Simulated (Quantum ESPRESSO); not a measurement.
# NaH (Fm-3m): phonons against volume, part 2 of 9

Wanted: mode Grüneisen parameters of NaH and a free-energy fit over volumes.

Quantum ESPRESSO 7.5; DFT PBE+D3(BJ), scalar-relativistic, plane waves, GBRV ultrasoft pseudopotentials.

So far. Step 2 (Probe on a coarse mesh): The start is under -2.0 GPa at this level and looks like an insulator or semiconductor on this mesh.

**3. Relaxation**

The vibrations must be taken about the equilibrium of this functional, not about the starting cell, so the structure is relaxed.

relax.in

```
 &control
    calculation='vc-relax',
    prefix='x',
    outdir='./tmp',
    pseudo_dir='./pseudo',
    tprnfor=.true.,
    tstress=.true.,
    forc_conv_thr=2.0d-05,
    etot_conv_thr=1.0d-07,
    nstep=40,
 /
 &system
    ibrav=0,
    nat=2,
    ntyp=2,
    ecutwfc=45.0,
    ecutrho=270.0,
    occupations='fixed',
    nbnd=7,
    vdw_corr='grimme-d3',
    dftd3_version=4,
    dftd3_threebody=.false.,
 /
 &electrons
    conv_thr=1.0d-11,
    mixing_beta=0.7,
    electron_maxstep=100,
 /
 &ions
 /
 &cell
    press_conv_thr=0.1,
 /
ATOMIC_SPECIES
 Na     22.9898  Na.upf
 H       1.0080  H.upf
CELL_PARAMETERS angstrom
     0.000000000    2.440000000    2.440000000
     2.440000000    0.000000000    2.440000000
     2.440000000    2.440000000    0.000000000
ATOMIC_POSITIONS crystal
 Na     0.000000000   0.000000000   0.000000000
 H      0.500000000   0.500000000   0.500000000
K_POINTS automatic
 8 8 8 0 0 0
```

Run with:

```bash
> OMP_NUM_THREADS=1 mpirun -n 8 pw.x -nk 8 -in relax.in > relax.out
```

The log of the run:

```text
[banner, memory and clock lines left out]
Program PWSCF v.7.5

     Message from routine setup:
     using ibrav=0 with symmetry is DISCOURAGED, use correct ibrav instead

     G-vector sticks info

     bravais-lattice index     =            0
     lattice parameter (alat)  =       6.5208  a.u.
     unit-cell volume          =     196.0632 (a.u.)^3
     number of atoms/cell      =            2
     number of atomic types    =            2
     number of electrons       =        10.00
     number of Kohn-Sham states=            7
     kinetic-energy cutoff     =      45.0000  Ry
     charge density cutoff     =     270.0000  Ry
     scf convergence threshold =      1.0E-11
     mixing beta               =       0.7000
     number of iterations used =            8  plain     mixing
     energy convergence thresh.=      1.0E-07
     force convergence thresh. =      2.0E-05
     press convergence thresh. =      1.0E-01
     Exchange-correlation=  SLA  PW   PBX  PBC
                           (   1   4   3   4   0   0   0)
     nstep                     =           40

     celldm(1)=   6.520842  celldm(2)=   0.000000  celldm(3)=   0.000000
     celldm(4)=   0.000000  celldm(5)=   0.000000  celldm(6)=   0.000000

     crystal axes: (cart. coord. in units of alat)
               a(1) = (   0.000000   0.707107   0.707107 )
               a(2) = (   0.707107   0.000000   0.707107 )
               a(3) = (   0.707107   0.707107   0.000000 )

     reciprocal axes: (cart. coord. in units 2 pi/alat)
               b(1) = ( -0.707107  0.707107  0.707107 )
               b(2) = (  0.707107 -0.707107  0.707107 )
               b(3) = (  0.707107  0.707107 -0.707107 )

     PseudoPot. # 1 for Na read from file:
     ./pseudo/Na.upf
     Pseudo is Ultrasoft, Zval =  9.0
     Using radial grid of  819 points,  5 beta functions with:
                l(1) =   0
                l(2) =   0
                l(3) =   1
                l(4) =   1
                l(5) =   2
     Q(r) pseudized with  8 coefficients,  rinner =    1.250   1.250   1.250
                                                       1.250   1.250

     PseudoPot. # 2 for H  read from file:
     ./pseudo/H.upf
     Pseudo is Ultrasoft, Zval =  1.0
     Using radial grid of  615 points,  2 beta functions with:
                l(1) =   0
                l(2) =   0
     Q(r) pseudized with  8 coefficients,  rinner =    0.700

     atomic species   valence    mass     pseudopotential
     Na                9.00    22.98980     Na( 1.00)
     H                 1.00     1.00800     H ( 1.00)

     48 Sym. Ops., with inversion, found

   Cartesian axes

     site n.     atom                  positions (alat units)
         1        Na     tau(   1) = (   0.0000000   0.0000000   0.0000000  )
         2        H      tau(   2) = (   0.7071068   0.7071068   0.7071068  )

     DFT-D3 Dispersion Correction (no 3-body):
       Reference C6 values for interpolation:

         atom   Coordination number   C6
         H          0.912             6.05
         H          0.000            15.18
         Na         0.000          3216.06
         Na         0.968           372.21

       Values used:

         atom   Coordination number  R0_AB[au]  C6      C8
         Na        11.343            3.504    372.21  48432.19
         H          1.670            2.062      6.05     73.19

         Molecular C6 ( Ry / a.u.^6 ) =       461.29

     number of k points=    29
                       cart. coord. in units 2pi/alat
        k(    1) = (   0.0000000   0.0000000   0.0000000), wk =   0.0039062
        k(    2) = (   0.0883883   0.0883883  -0.0883883), wk =   0.0312500
        k(    3) = (   0.1767767   0.1767767  -0.1767767), wk =   0.0312500
        k(    4) = (   0.2651650   0.2651650  -0.2651650), wk =   0.0312500
        k(    5) = (  -0.3535534  -0.3535534   0.3535534), wk =   0.0156250
        k(    6) = (   0.1767767   0.0000000   0.0000000), wk =   0.0234375
        k(    7) = (   0.2651650   0.0883883  -0.0883883), wk =   0.0937500
        k(    8) = (   0.3535534   0.1767767  -0.1767767), wk =   0.0937500
        k(    9) = (  -0.2651650  -0.4419417   0.4419417), wk =   0.0937500
        k(   10) = (  -0.1767767  -0.3535534   0.3535534), wk =   0.0937500
        k(   11) = (  -0.0883883  -0.2651650   0.2651650), wk =   0.0937500
        k(   12) = (   0.0000000  -0.1767767   0.1767767), wk =   0.0468750
        k(   13) = (   0.3535534   0.0000000   0.0000000), wk =   0.0234375
        k(   14) = (   0.4419417   0.0883883  -0.0883883), wk =   0.0937500
        k(   15) = (  -0.1767767  -0.5303301   0.5303301), wk =   0.0937500
        k(   16) = (  -0.0883883  -0.4419417   0.4419417), wk =   0.0937500
[...]
Dense  grid:    14649 G-vectors     FFT dimensions: (  36,  36,  36)

     Smooth grid:     7943 G-vectors     FFT dimensions: (  27,  27,  27)

     Initial potential from superposition of free atoms

     starting charge       9.9937, renormalised to      10.0000
     Starting wfcs are    6 randomized atomic wfcs +    1 random wfcs

     per-process dynamical memory:    23.7 Mb

     Self-consistent Calculation

     iteration #  1     ecut=    45.00 Ry     beta= 0.70
     Davidson diagonalization with overlap
     ethr =  1.00E-02,  avg # of iterations =  4.6

     Threshold (ethr) on eigenvalues was too large:
     Diagonalizing with lowered threshold

     Davidson diagonalization with overlap
     ethr =  9.23E-04,  avg # of iterations =  1.0

     total energy              =     -96.54639851 Ry
     estimated scf accuracy    <       0.09175048 Ry

     iteration #  2     ecut=    45.00 Ry     beta= 0.70
     Davidson diagonalization with overlap
     ethr =  9.18E-04,  avg # of iterations =  1.9

     total energy              =     -96.56047377 Ry
     estimated scf accuracy    <       0.00164429 Ry

     iteration #  3     ecut=    45.00 Ry     beta= 0.70
     Davidson diagonalization with overlap
     ethr =  1.64E-05,  avg # of iterations =  2.9

     total energy              =     -96.56083598 Ry
     estimated scf accuracy    <       0.00008943 Ry

     iteration #  4     ecut=    45.00 Ry     beta= 0.70
     Davidson diagonalization with overlap
     ethr =  8.94E-07,  avg # of iterations =  2.6

     total energy              =     -96.56085798 Ry
     estimated scf accuracy    <       0.00000895 Ry

     iteration #  5     ecut=    45.00 Ry     beta= 0.70
     Davidson diagonalization with overlap
     ethr =  8.95E-08,  avg # of iterations =  2.0

     total energy              =     -96.56085960 Ry
     estimated scf accuracy    <       0.00000010 Ry

[...]
1.250   1.250

     PseudoPot. # 2 for H  read from file:
     ./pseudo/H.upf
     Pseudo is Ultrasoft, Zval =  1.0
     Using radial grid of  615 points,  2 beta functions with:
                l(1) =   0
                l(2) =   0
     Q(r) pseudized with  8 coefficients,  rinner =    0.700

     atomic species   valence    mass     pseudopotential
     Na                9.00    22.98980     Na( 1.00)
     H                 1.00     1.00800     H ( 1.00)

     48 Sym. Ops., with inversion, found

   Cartesian axes

     site n.     atom                  positions (alat units)
         1        Na     tau(   1) = (  -0.0000000   0.0000000   0.0000000  )
         2        H      tau(   2) = (   0.6842694   0.6842694   0.6842694  )

     DFT-D3 Dispersion Correction (no 3-body):
       Reference C6 values for interpolation:

         atom   Coordination number   C6
         H          0.912             6.05
         H          0.000            15.18
         Na         0.000          3216.06
         Na         0.968           372.21

       Values used:

         atom   Coordination number  R0_AB[au]  C6      C8
         Na        13.077            3.504    372.21  48432.19
         H          2.336            2.062      6.05     73.18

         Molecular C6 ( Ry / a.u.^6 ) =       461.29

     number of k points=    29
                       cart. coord. in units 2pi/alat
[...]
k(   22) = (   0.3653532   0.1826766  -0.0000000), wk =   0.0937500
        k(   23) = (  -0.2740149  -0.4566915   0.6393680), wk =   0.1875000
        k(   24) = (  -0.1826766  -0.3653532   0.5480298), wk =   0.0937500
        k(   25) = (  -0.1826766  -0.5480298   0.7307063), wk =   0.0937500
        k(   26) = (  -0.0913383  -0.4566915   0.6393680), wk =   0.1875000
        k(   27) = (   0.0000000  -0.3653532   0.5480298), wk =   0.0937500
        k(   28) = (  -0.7307063   0.1826766   0.0000000), wk =   0.0468750
        k(   29) = (  -0.7307063   0.3653532   0.0000000), wk =   0.0234375

     Dense  grid:    13371 G-vectors     FFT dimensions: (  36,  36,  36)

     Smooth grid:     7343 G-vectors     FFT dimensions: (  27,  27,  27)

     Initial potential from superposition of free atoms

     starting charge       9.9937, renormalised to      10.0000
     Starting wfcs are    6 randomized atomic wfcs +    1 random wfcs

     per-process dynamical memory:    24.6 Mb

     Self-consistent Calculation

[...]
c_bands:  1 eigenvalues not converged
[...]
total energy              =     -96.56183880 Ry
[...]
iteration #  3     ecut=    45.00 Ry     beta= 0.70
     Davidson diagonalization with overlap
     ethr =  1.47E-05,  avg # of iterations =  2.0

     total energy              =     -96.56220860 Ry
     estimated scf accuracy    <       0.00008908 Ry

     iteration #  4     ecut=    45.00 Ry     beta= 0.70
     Davidson diagonalization with overlap
     ethr =  8.91E-07,  avg # of iterations =  2.0

     total energy              =     -96.56223169 Ry
     estimated scf accuracy    <       0.00000872 Ry

     iteration #  5     ecut=    45.00 Ry     beta= 0.70
     Davidson diagonalization with overlap
     ethr =  8.72E-08,  avg # of iterations =  2.0

     total energy              =     -96.56223320 Ry
     estimated scf accuracy    <       0.00000007 Ry

     iteration #  6     ecut=    45.00 Ry     beta= 0.70
     Davidson diagonalization with overlap
     ethr =  7.08E-10,  avg # of iterations =  2.1

     total energy              =     -96.56223323 Ry
     estimated scf accuracy    <          2.4E-09 Ry

     iteration #  7     ecut=    45.00 Ry     beta= 0.70
     Davidson diagonalization with overlap
     ethr =  2.41E-11,  avg # of iterations =  2.0

     total energy              =     -96.56223323 Ry
     estimated scf accuracy    <          1.9E-11 Ry

     iteration #  8     ecut=    45.00 Ry     beta= 0.70
     Davidson diagonalization with overlap
     ethr =  1.87E-13,  avg # of iterations =  2.1

     total energy              =     -96.56223323 Ry
     estimated scf accuracy    <          2.3E-12 Ry

     iteration #  9     ecut=    45.00 Ry     beta= 0.70
     Davidson diagonalization with overlap
     ethr =  1.00E-13,  avg # of iterations =  1.0

     total energy              =     -96.56223323 Ry
     estimated scf accuracy    <          1.6E-13 Ry

     iteration # 10     ecut=    45.00 Ry     beta= 0.70
     Davidson diagonalization with overlap
     ethr =  1.00E-13,  avg # of iterations =  1.0

     End of self-consistent calculation

          k = 0.0000 0.0000 0.0000 (   893 PWs)   bands (ev):

[...]
k = 0.2740 0.2740-0.2740 (   911 PWs)   bands (ev):

[...]
k = 0.1827 0.0000-0.0000 (   909 PWs)   bands (ev):

[...]
k = 0.2740 0.0913-0.0913 (   907 PWs)   bands (ev):

[...]
k = 0.3654 0.1827-0.1827 (   908 PWs)   bands (ev):

[...]
k = 0.3654 0.0000-0.0000 (   902 PWs)   bands (ev):

[...]
k = 0.4567 0.0913-0.0913 (   902 PWs)   bands (ev):

[...]
k =-0.0000-0.3654 0.3654 (   907 PWs)   bands (ev):

[...]
k = 0.5480 0.0000-0.0000 (   910 PWs)   bands (ev):

[...]
k =-0.0913-0.6394 0.6394 (   911 PWs)   bands (ev):

[...]
k =-0.0000-0.5480 0.5480 (   902 PWs)   bands (ev):

[...]
k =-0.7307-0.0000 0.0000 (   934 PWs)   bands (ev):

[...]
k = 0.3654 0.1827-0.0000 (   904 PWs)   bands (ev):

   -49.1297 -21.0818 -21.0400 -21.0262  -1.0902   8.1770  10.5285

          k =-0.2740-0.4567 0.6394 (   903 PWs)   bands (ev):

   -49.1271 -21.1033 -21.0520 -21.0325  -0.0958   6.5900   9.3473

          k =-0.1827-0.3654 0.5480 (   890 PWs)   bands (ev):

   -49.1260 -21.1125 -21.0557 -21.0359   0.4840   5.6845   9.0876

          k =-0.1827-0.5480 0.7307 (   903 PWs)   bands (ev):

   -49.1260 -21.1022 -21.0553 -21.0442   0.1890   6.7503   9.4060

          k =-0.0913-0.4567 0.6394 (   907 PWs)   bands (ev):

   -49.1249 -21.0992 -21.0721 -21.0469   0.7871   6.4838   7.9678

          k = 0.0000-0.3654 0.5480 (   903 PWs)   bands (ev):

   -49.1254 -21.0946 -21.0770 -21.0408   0.6269   6.7709   7.5669

          k =-0.7307 0.1827 0.0000 (   916 PWs)   bands (ev):

   -49.1245 -21.1079 -21.0617 -21.0536   0.8883   6.1220   9.0335

          k =-0.7307 0.3654 0.0000 (   892 PWs)   bands (ev):

   -49.1245 -21.0847 -21.0847 -21.0549   0.9875   7.2031   9.7916

     highest occupied, lowest unoccupied level (ev):     0.9875    4.8658

!    total energy              =     -96.56223323 Ry
     estimated scf accuracy    <          1.2E-15 Ry

     The total energy is the sum of the following terms:
     one-electron contribution =     -77.30098465 Ry
     hartree contribution      =      40.18739722 Ry
     xc contribution           =     -15.09919391 Ry
     ewald contribution        =     -44.32684188 Ry
     DFT-D3 Dispersion         =      -0.02261002 Ry

     convergence has been achieved in  10 iterations

     Forces acting on atoms (cartesian axes, Ry/au):

     atom    1 type  1   force =     0.00000000    0.00000000    0.00000000
     atom    2 type  2   force =     0.00000000    0.00000000    0.00000000

     Total force =     0.000000     Total SCF correction =     0.000000

     Computing stress (Cartesian axis) and pressure

          total   stress  (Ry/bohr**3)                   (kbar)     P=       -0.04
  -0.00000025   0.00000000   0.00000000           -0.04        0.00        0.00
   0.00000000  -0.00000025   0.00000000            0.00       -0.04        0.00
   0.00000000   0.00000000  -0.00000025            0.00        0.00       -0.04

     XML data file, charge density, pseudopotentials, collected wavefunctions
```

It took 6.5 s on 8 MPI ranks of Intel Xeon at 2.70GHz, shared host; 50 s of CPU time.

Relaxation path:

| step | energy less that of the first step (eV) | largest force (eV/Å) | volume (Å³) |
| --- | --- | --- | --- |
| 1 | 0.0000 | 0.0000 | 29.05 |
| 2 | -0.0040 | 0.0000 | 28.74 |
| 3 | -0.0092 | 0.0000 | 28.27 |
| 4 | -0.0152 | 0.0000 | 27.58 |
| 5 | -0.0195 | 0.0000 | 26.56 |
| 6 | -0.0197 | 0.0000 | 26.31 |
| 7 | -0.0197 | 0.0000 | 26.33 |
| 8 | -0.0187 | 0.0000 | 26.33 |

| conventional cell, symmetrised | before | after | change |
| --- | --- | --- | --- |
| a (Å) | 4.880 | 4.722 | -3.2 % |
| b (Å) | 4.880 | 4.722 | -3.2 % |
| c (Å) | 4.880 | 4.722 | -3.2 % |
| volume (Å³/atom) | 14.53 | 13.16 | -9.4 % |

Final coordinates:

```
Na H
1.0
     0.00000    2.36120    2.36120
     2.36120    0.00000    2.36120
     2.36120    2.36120    0.00000
Na H
1 1
Direct
  0.00000 0.00000 0.00000
  0.50000 0.50000 0.50000
```

Numbers from this step:

| Quantity | Value |
| --- | --- |
| volume per atom | 13.16 Å³ |
| pressure | -0.004 GPa |
| gap on the k-mesh | 3.878 eV |

After the last step pw.x solved the final cell once more on a basis chosen for it, which moves the energy without moving the atoms.

[end of part 2 of 9]

[Logs are printed without paths, hosts, clocks, repeated set-up lines and the standing remarks that a program may print on its own settings, such as how far it seeks lower states.]

[Hosts, paths, dates, database ids (printed as entryN), source tags and the programs' standing remarks are cut or masked in the printed files.]

[A step with changed settings may run another functional than the one named; its input shows which.]

[Of the runs on displaced cells, only some may be shown.]
